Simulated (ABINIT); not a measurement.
# FeS2 (Marcasite): a self-consistent loop beyond G0W0, cycle by cycle, part 2 of 3

How far does self-consistency move the gap of FeS2 (Marcasite)?

ABINIT 10.8.3; PBE and many-body steps on it, plane waves. Known limits of the many-body steps: not at the basis limit; no spin polarisation; d states lean on the start; coarse k mesh.

So far. Step 4 (G0W0): The gap on the mesh goes from 0.83 eV to 0.65 eV, a correction of −0.18 eV. Step 5 (evGW0, cycle 1): Against G0W0 in ABINIT (4×2×4 mesh, 85 bands, screening to 103.4 eV, Godby-Needs plasmon pole), the gap moves by −0.260 eV. This first cycle still uses the starting levels; it takes the full correction, at all points of the mesh, and its linearised value is 0.648 eV.

The database entry behind the starting cell differs from later determinations by our own check (an axis about 0.6 % short against later determinations), so it need not match the best structure at ambient conditions.

## (6) evGW0, cycle 2

Level of this step: evGW0 on PBE, plane waves, norm-conserving pseudopotentials (ABINIT).

The corrected levels of the last cycle go back in.

run.abi

```
acell 3*1.0 Angstrom
rprim 
  4.440000000000 0.000000000000 0.000000000000
  0.000000000000 5.390000000000 0.000000000000
  0.000000000000 0.000000000000 3.370000000000
ntypat 2
znucl 26 16
natom 6
typat 1 1 2 2 2 2
xred 
  0.000000000000 0.000000000000 0.000000000000
  0.500000000000 0.500000000000 0.500000000000
  0.203000000000 0.375000000000 0.000000000000
  0.297000000000 0.875000000000 0.500000000000
  0.797000000000 0.625000000000 0.000000000000
  0.703000000000 0.125000000000 0.500000000000
pp_dirpath "pseudos"
pseudos "Fe.upf, S.upf"
ecut 41
ngkpt 4 2 4
nshiftk 1
shiftk 0 0 0
kptopt 1
chksymbreak 0
istwfk *1
occopt 1
irdwfk 1
optdriver 4
nband 85
gwcalctyp 10
ecutsigx 41
symsigma 1
nkptgw 18
kptgw 
  0.0000000000 0.0000000000 0.0000000000
  0.2500000000 0.0000000000 0.0000000000
  0.5000000000 0.0000000000 0.0000000000
  0.0000000000 0.5000000000 0.0000000000
  0.2500000000 0.5000000000 0.0000000000
  0.5000000000 0.5000000000 0.0000000000
  0.0000000000 0.0000000000 0.2500000000
  0.2500000000 0.0000000000 0.2500000000
  0.5000000000 0.0000000000 0.2500000000
  0.0000000000 0.5000000000 0.2500000000
  0.2500000000 0.5000000000 0.2500000000
  0.5000000000 0.5000000000 0.2500000000
  0.0000000000 0.0000000000 0.5000000000
  0.2500000000 0.0000000000 0.5000000000
  0.5000000000 0.0000000000 0.5000000000
  0.0000000000 0.5000000000 0.5000000000
  0.2500000000 0.5000000000 0.5000000000
  0.5000000000 0.5000000000 0.5000000000
bdgw 
  13 36
  13 36
  13 36
  13 36
  13 36
  13 36
  13 36
  13 36
  13 36
  13 36
  13 36
  13 36
  13 36
  13 36
  13 36
  13 36
  13 36
  13 36
ecuteps 3.8
irdscr 1
ppmodel 1
irdqps 1
indata_prefix "in"
outdata_prefix "out"
tmpdata_prefix "tmp"
```

Started as:

```
> OMP_NUM_THREADS=1 mpirun -n 4 abinit run.abi > log
```

Output:

```text
.Version 10.8.3 of ABINIT. v10.8.2 released Aug 2026.

 Symmetries : space group Pn n m (# 58); Bravais oP (primitive ortho.)
[... echo of the input left out ...]
== DATASET  1 ==================================================================
-   mpi_nproc: 4, omp_nthreads: 1 (-1 if OMP is not activated)

--- !DatasetInfo
iteration_state: {dtset: 1, }
dimensions: {natom: 6, nkpt: 18, mband: 85, nsppol: 1, nspinor: 1, nspden: 1, mpw: 6852, }
cutoff_energies: {ecut:  41.0, pawecutdg:  -1.0, }
[...]
.  kptgw no:  3; Maximum DeltaE = (   0.035   0.002) for band index: 21
[...]
.  kptgw no: 17; Maximum DeltaE = (   0.046   0.004) for band index: 17
.  kptgw no: 18; Maximum DeltaE = (   0.035   0.001) for band index: 21

== END DATASET(S) ==============================================================
================================================================================

 -outvars: echo values of variables after computation  --------
           etotal      0.0000000000E+00
            nband          85
             nkpt          18
          spgroup          58
 [... the other variables as echoed above ...]

 Calculation completed.
```

The job ended after 8.9 min (4 MPI ranks of Arm Neoverse V1, shared host; peak memory 4.5 GiB; 36 min of CPU time).

Numbers from this step:

| Quantity | Value |
| --- | --- |
| quasiparticle gap on the mesh | 0.4610 eV |
| gap of the density functional on the mesh | 0.8286 eV |
| k of the valence top | 0.25, 0, 0.25 |
| k of the conduction bottom | 0, 0, 0 |
| least direct quasiparticle gap on the computed points | 0.8890 eV |

Against the cycle before, the gap moves by +0.073 eV.

## (7) evGW0, cycle 3

run.abi is that of step 6.

Output:

```text
.Version 10.8.3 of ABINIT. v10.8.2 released Aug 2026.

 Symmetries : space group Pn n m (# 58); Bravais oP (primitive ortho.)
[... echo of the input left out ...]
== DATASET  1 ==================================================================
-   mpi_nproc: 4, omp_nthreads: 1 (-1 if OMP is not activated)

--- !DatasetInfo
iteration_state: {dtset: 1, }
dimensions: {natom: 6, nkpt: 18, mband: 85, nsppol: 1, nspinor: 1, nspden: 1, mpw: 6852, }
cutoff_energies: {ecut:  41.0, pawecutdg:  -1.0, }
[...]
.  kptgw no:  3; Maximum DeltaE = (   0.010   0.000) for band index:  2
[...]
.  kptgw no: 17; Maximum DeltaE = (  -0.010   0.004) for band index: 17
.  kptgw no: 18; Maximum DeltaE = (  -0.003   0.000) for band index:  2

== END DATASET(S) ==============================================================
================================================================================

 -outvars: echo values of variables after computation  --------
           etotal      0.0000000000E+00
            nband          85
             nkpt          18
          spgroup          58
 [... the other variables as echoed above ...]

 Calculation completed.
```

It took 8.9 min on 4 MPI ranks; peak memory 4.5 GiB; 36 min of CPU time.

This step gave:

```yaml
quasiparticle_gap_on_the_mesh: 0.4540 eV
gap_of_the_density_functional_on_the_mesh: 0.8286 eV
k_of_the_valence_top: 0.25, 0, 0.25
k_of_the_conduction_bottom: 0, 0, 0
least_direct_quasiparticle_gap_on_the_computed_points: 0.8620 eV
```

Against the cycle before, the gap moves by −0.007 eV.

## (8) Screening, 4×2×4 mesh, 85 bands, screening to 103.4 eV

This step: RPA screening on PBE, plane waves, norm-conserving pseudopotentials.

run.abi

```
acell 3*1.0 Angstrom
rprim 
  4.440000000000 0.000000000000 0.000000000000
  0.000000000000 5.390000000000 0.000000000000
  0.000000000000 0.000000000000 3.370000000000
ntypat 2
znucl 26 16
natom 6
typat 1 1 2 2 2 2
xred 
  0.000000000000 0.000000000000 0.000000000000
  0.500000000000 0.500000000000 0.500000000000
  0.203000000000 0.375000000000 0.000000000000
  0.297000000000 0.875000000000 0.500000000000
  0.797000000000 0.625000000000 0.000000000000
  0.703000000000 0.125000000000 0.500000000000
pp_dirpath "pseudos"
pseudos "Fe.upf, S.upf"
ecut 41
ngkpt 4 2 4
nshiftk 1
shiftk 0 0 0
kptopt 1
chksymbreak 0
istwfk *1
occopt 1
irdwfk 1
optdriver 3
nband 85
ecuteps 3.8
inclvkb 2
awtr 1
symchi 1
gwcalctyp 10
mbpt_sciss 0.033 eV
nqptdm 1
qptdm 
  0 0 0
indata_prefix "in"
outdata_prefix "out"
tmpdata_prefix "tmp"
```

Output:

```text
.Version 10.8.3 of ABINIT. v10.8.2 released Aug 2026.

 Symmetries : space group Pn n m (# 58); Bravais oP (primitive ortho.)
[... echo of the input left out ...]
== DATASET  1 ==================================================================
-   mpi_nproc: 4, omp_nthreads: 1 (-1 if OMP is not activated)

--- !DatasetInfo
iteration_state: {dtset: 1, }
dimensions: {natom: 6, nkpt: 18, mband: 85, nsppol: 1, nspinor: 1, nspden: 1, mpw: 6852, }
cutoff_energies: {ecut:  41.0, pawecutdg:  -1.0, }
electrons: {nelect:   5.60000000E+01, charge:   0.00000000E+00, occopt:   1.00000000E+00, tsmear:   1.00000000E-02, }

 SCREENING: Calculation of the susceptibility and dielectric matrices

 Based on a program developped by R.W. Godby, V. Olevano, G. Onida, and L. Reining.
 Incorporated in ABINIT by V. Olevano, G.-M. Rignanese, and M. Torrent.
.Using double precision arithmetic ; gwpc =  8

[... cell and pseudopotentials left out ...]
--------------------------------------------------------------------------------

 ==== K-mesh for the wavefunctions ====
 Number of points in the irreducible wedge :    18
[... list of points left out ...]
 Together with  8 symmetry operations and time-reversal symmetry
 yields    32 points in the full Brillouin Zone.

 ==== Q-mesh for the screening function ====
 Number of points in the irreducible wedge :    18
[... list of points left out ...]
 Together with  8 symmetry operations and time-reversal symmetry
 yields    32 points in the full Brillouin Zone.

 setmesh: FFT mesh size selected  =    32x   40x   24
          total number of points  =        30720

 vcoul_init : cutoff-mode = AUXILIARY_FUNCTION
 q-points for optical limit:   1
     1)      0.000010    0.000020    0.000030

 Dielectric matrix will be calculated only for some
 selected q points provided by the user through the input variables
 nqptdm and qptdm

- screening: taking advantage of time-reversal symmetry
- Maximum band index for partially occupied states nbvw = 28
- Remaining bands to be divided among processors   nbcw = 57
- Number of bands treated by each node ~14

 rdqps: reading QP wavefunctions of the previous step
        looking for file in_QPS
 file not found, 1st iteration initialized with KS eigenelements

 screening : performing a first self-consistency
 update of the energies in W by a scissor operator
 applying a scissor operator of [eV] :   0.033

 Number of electrons calculated from density =   56.0000; Expected =   56.0000
 average of density, n =  0.102894
 r_s =    1.3239
 omega_plasma =   30.9422 [eV]

 calculating chi0 at frequencies [eV] :
  1    0.000000E+00    0.000000E+00
  2    0.000000E+00    3.094215E+01

--------------------------------------------------------------------------------
  q-point number  1        q = ( 0.000000, 0.000000, 0.000000) [r.l.u.]
--------------------------------------------------------------------------------
[... chi0 elements left out ...]
 For q-point:  0.000010 0.000020 0.000030
  dielectric constant =  19.2238
  dielectric constant without local fields =  19.8379

  Average fulfillment of the sum rule on Im[epsilon] for q-point    1 :     39.86  [%]
[... wings left out ...]
== END DATASET(S) ==============================================================
================================================================================

 -outvars: echo values of variables after computation  --------
           etotal      0.0000000000E+00
            nband          85
             nkpt          18
          spgroup          58
 [... the other variables as echoed above ...]

 Calculation completed.
```

The job ended after 52 s (4 MPI ranks; peak memory 2.2 GiB; 3.4 min of CPU time).

This step gave:

```
ε∞ with local fields, on this mesh, along the program's q direction : 19.22
the same without local fields                                       : 19.84
plasma frequency                                                    : 30.94 eV
plane waves in the screening matrix                                 : 191
```

This screening uses the functional's bands under a rigid shift, the mean opening of the cycle before.

## (9) Screening, 4×2×4 mesh, 85 bands, screening to 103.4 eV

This step: RPA screening on PBE from quasiparticle energies, plane waves, norm-conserving pseudopotentials.

Changes to run.abi since step 8:

```diff
@@ -33,7 +33,23 @@
 symchi 1
+irdqps 1
 gwcalctyp 10
-mbpt_sciss 0.033 eV
-nqptdm 1
+nqptdm 17
 qptdm 
-  0 0 0
+  0.2500000000 0.0000000000 0.0000000000
+  0.5000000000 0.0000000000 0.0000000000
+  0.0000000000 0.5000000000 0.0000000000
+  0.2500000000 0.5000000000 0.0000000000
+  0.5000000000 0.5000000000 0.0000000000
+  0.0000000000 0.0000000000 0.2500000000
+  0.2500000000 0.0000000000 0.2500000000
+  0.5000000000 0.0000000000 0.2500000000
+  0.0000000000 0.5000000000 0.2500000000
+  0.2500000000 0.5000000000 0.2500000000
+  0.5000000000 0.5000000000 0.2500000000
+  0.0000000000 0.0000000000 0.5000000000
+  0.2500000000 0.0000000000 0.5000000000
+  0.5000000000 0.0000000000 0.5000000000
+  0.0000000000 0.5000000000 0.5000000000
+  0.2500000000 0.5000000000 0.5000000000
+  0.5000000000 0.5000000000 0.5000000000
 indata_prefix "in"
```

mrgscr.stdin

```
2
merged
q0_SCR
out_SCR
1
```

Started as:

```
> OMP_NUM_THREADS=1 mpirun -n 4 abinit run.abi > log; mrgscr < mrgscr.stdin
```

Output:

```text
.Version 10.8.3 of ABINIT. v10.8.2 released Aug 2026.

 Symmetries : space group Pn n m (# 58); Bravais oP (primitive ortho.)
[... echo of the input left out ...]
== DATASET  1 ==================================================================
-   mpi_nproc: 4, omp_nthreads: 1 (-1 if OMP is not activated)

--- !DatasetInfo
iteration_state: {dtset: 1, }
dimensions: {natom: 6, nkpt: 18, mband: 85, nsppol: 1, nspinor: 1, nspden: 1, mpw: 6852, }
cutoff_energies: {ecut:  41.0, pawecutdg:  -1.0, }
[...]
q-point number  1        q = ( 0.250000, 0.000000, 0.000000) [r.l.u.]
--------------------------------------------------------------------------------
[... chi0 elements left out ...]
  Average fulfillment of the sum rule on Im[epsilon] for q-point    2 :     52.70  [%]

--------------------------------------------------------------------------------
  q-point number  2        q = ( 0.500000, 0.000000, 0.000000) [r.l.u.]
--------------------------------------------------------------------------------
[... chi0 elements left out ...]
  Average fulfillment of the sum rule on Im[epsilon] for q-point    3 :     47.16  [%]

 [... 15 further q-points ...]
```

Wall time 91 s (4 MPI ranks); peak memory 2 GiB.

Numbers from this step:

```yaml
plasma_frequency: 30.94 eV
plane_waves_in_the_screening_matrix: 191
```

This screening reads the quasiparticle levels of the cycle before.

## (10) evGW, cycle 1

This step: evGW on PBE, plane waves, norm-conserving pseudopotentials.

Changes to run.abi since step 9:

```diff
@@ -27,12 +27,10 @@
 irdwfk 1
-optdriver 3
+optdriver 4
 nband 85
-ecuteps 3.8
-inclvkb 2
-awtr 1
-symchi 1
-irdqps 1
 gwcalctyp 10
-nqptdm 17
-qptdm 
+ecutsigx 41
+symsigma 1
+nkptgw 18
+kptgw 
+  0.0000000000 0.0000000000 0.0000000000
   0.2500000000 0.0000000000 0.0000000000
@@ -54,2 +52,25 @@
   0.5000000000 0.5000000000 0.5000000000
+bdgw 
+  13 36
+  13 36
+  13 36
+  13 36
+  13 36
+  13 36
+  13 36
+  13 36
+  13 36
+  13 36
+  13 36
+  13 36
+  13 36
+  13 36
+  13 36
+  13 36
+  13 36
+  13 36
+ecuteps 3.8
+irdscr 1
+ppmodel 1
+irdqps 1
 indata_prefix "in"
```

Started as:

```
> OMP_NUM_THREADS=1 mpirun -n 4 abinit run.abi > log
```

Output:

```text
.Version 10.8.3 of ABINIT. v10.8.2 released Aug 2026.

 Symmetries : space group Pn n m (# 58); Bravais oP (primitive ortho.)
[... echo of the input left out ...]
== DATASET  1 ==================================================================
-   mpi_nproc: 4, omp_nthreads: 1 (-1 if OMP is not activated)

--- !DatasetInfo
iteration_state: {dtset: 1, }
dimensions: {natom: 6, nkpt: 18, mband: 85, nsppol: 1, nspinor: 1, nspden: 1, mpw: 6852, }
cutoff_energies: {ecut:  41.0, pawecutdg:  -1.0, }
[...]
.  kptgw no:  3; Maximum DeltaE = (  -0.018   0.000) for band index:  4
[...]
.  kptgw no: 17; Maximum DeltaE = (  -0.013   0.001) for band index:  2
.  kptgw no: 18; Maximum DeltaE = (  -0.011   0.000) for band index:  1

== END DATASET(S) ==============================================================
================================================================================

 -outvars: echo values of variables after computation  --------
           etotal      0.0000000000E+00
            nband          85
             nkpt          18
          spgroup          58
 [... the other variables as echoed above ...]

 Calculation completed.
```

Wall time 8.9 min (4 MPI ranks); peak memory 4.5 GiB.

Numbers from this step:

```
quasiparticle gap on the mesh                         : 0.4780 eV
gap of the density functional on the mesh             : 0.8286 eV
k of the valence top                                  : 0.25, 0, 0.25
k of the conduction bottom                            : 0, 0, 0
least direct quasiparticle gap on the computed points : 0.8870 eV
```

Against G0W0 in ABINIT (4×2×4 mesh, 85 bands, screening to 103.4 eV, Godby-Needs plasmon pole), the gap moves by −0.170 eV.

## (11) Screening, 4×2×4 mesh, 85 bands, screening to 103.4 eV

This step: RPA screening on PBE, plane waves, norm-conserving pseudopotentials.

run.abi

```
acell 3*1.0 Angstrom
rprim 
  4.440000000000 0.000000000000 0.000000000000
  0.000000000000 5.390000000000 0.000000000000
  0.000000000000 0.000000000000 3.370000000000
ntypat 2
znucl 26 16
natom 6
typat 1 1 2 2 2 2
xred 
  0.000000000000 0.000000000000 0.000000000000
  0.500000000000 0.500000000000 0.500000000000
  0.203000000000 0.375000000000 0.000000000000
  0.297000000000 0.875000000000 0.500000000000
  0.797000000000 0.625000000000 0.000000000000
  0.703000000000 0.125000000000 0.500000000000
pp_dirpath "pseudos"
pseudos "Fe.upf, S.upf"
ecut 41
ngkpt 4 2 4
nshiftk 1
shiftk 0 0 0
kptopt 1
chksymbreak 0
istwfk *1
occopt 1
irdwfk 1
optdriver 3
nband 85
ecuteps 3.8
inclvkb 2
awtr 1
symchi 1
gwcalctyp 10
mbpt_sciss 0.058 eV
nqptdm 1
qptdm 
  0 0 0
indata_prefix "in"
outdata_prefix "out"
tmpdata_prefix "tmp"
```

Output:

```text
.Version 10.8.3 of ABINIT. v10.8.2 released Aug 2026.

 Symmetries : space group Pn n m (# 58); Bravais oP (primitive ortho.)
[... echo of the input left out ...]
== DATASET  1 ==================================================================
-   mpi_nproc: 4, omp_nthreads: 1 (-1 if OMP is not activated)

--- !DatasetInfo
iteration_state: {dtset: 1, }
dimensions: {natom: 6, nkpt: 18, mband: 85, nsppol: 1, nspinor: 1, nspden: 1, mpw: 6852, }
cutoff_energies: {ecut:  41.0, pawecutdg:  -1.0, }
[...]
[... chi0 elements left out ...]
 For q-point:  0.000010 0.000020 0.000030
  dielectric constant =  19.0574
  dielectric constant without local fields =  19.6652

  Average fulfillment of the sum rule on Im[epsilon] for q-point    1 :     39.92  [%]
[... wings left out ...]
== END DATASET(S) ==============================================================
================================================================================

 -outvars: echo values of variables after computation  --------
           etotal      0.0000000000E+00
            nband          85
             nkpt          18
          spgroup          58
 [... the other variables as echoed above ...]

 Calculation completed.
```

It took 52 s on 4 MPI ranks; peak memory 2.2 GiB.

Numbers from this step:

| Item | Value |
| --- | --- |
| ε∞ with local fields, on this mesh, along the program's q direction | 19.06 |
| the same without local fields | 19.67 |
| plasma frequency | 30.94 eV |
| plane waves in the screening matrix | 191 |

This screening uses the functional's bands under a rigid shift, the mean opening of the cycle before.

(Continued in part 3 of 3.)

[Paths, hosts, dates, memory and timing lines, banners, echoed tables and standing remarks are left out of the program output.]

[Logs are printed without paths, hosts, clocks, repeated set-up lines and the standing remarks that a program may print on its own settings, such as how far it seeks lower states.]

[Runs of the session that timed out or met a known fault of the program may be left out.]

[Hosts, paths, dates, database ids (printed as entryN), source tags and the programs' standing remarks are cut or masked in the printed files.]

[G0W0 gaps are taken among the corrected bands and points alone; a level outside them can change the order at an edge.]

[Where the unnamed code stands beside ABINIT at settings called matched, ABINIT's density can come from a denser mesh and the files from another edition; pairs whose starting gaps differed by over 0.03 eV were left out, so agreement reads better than it is.]
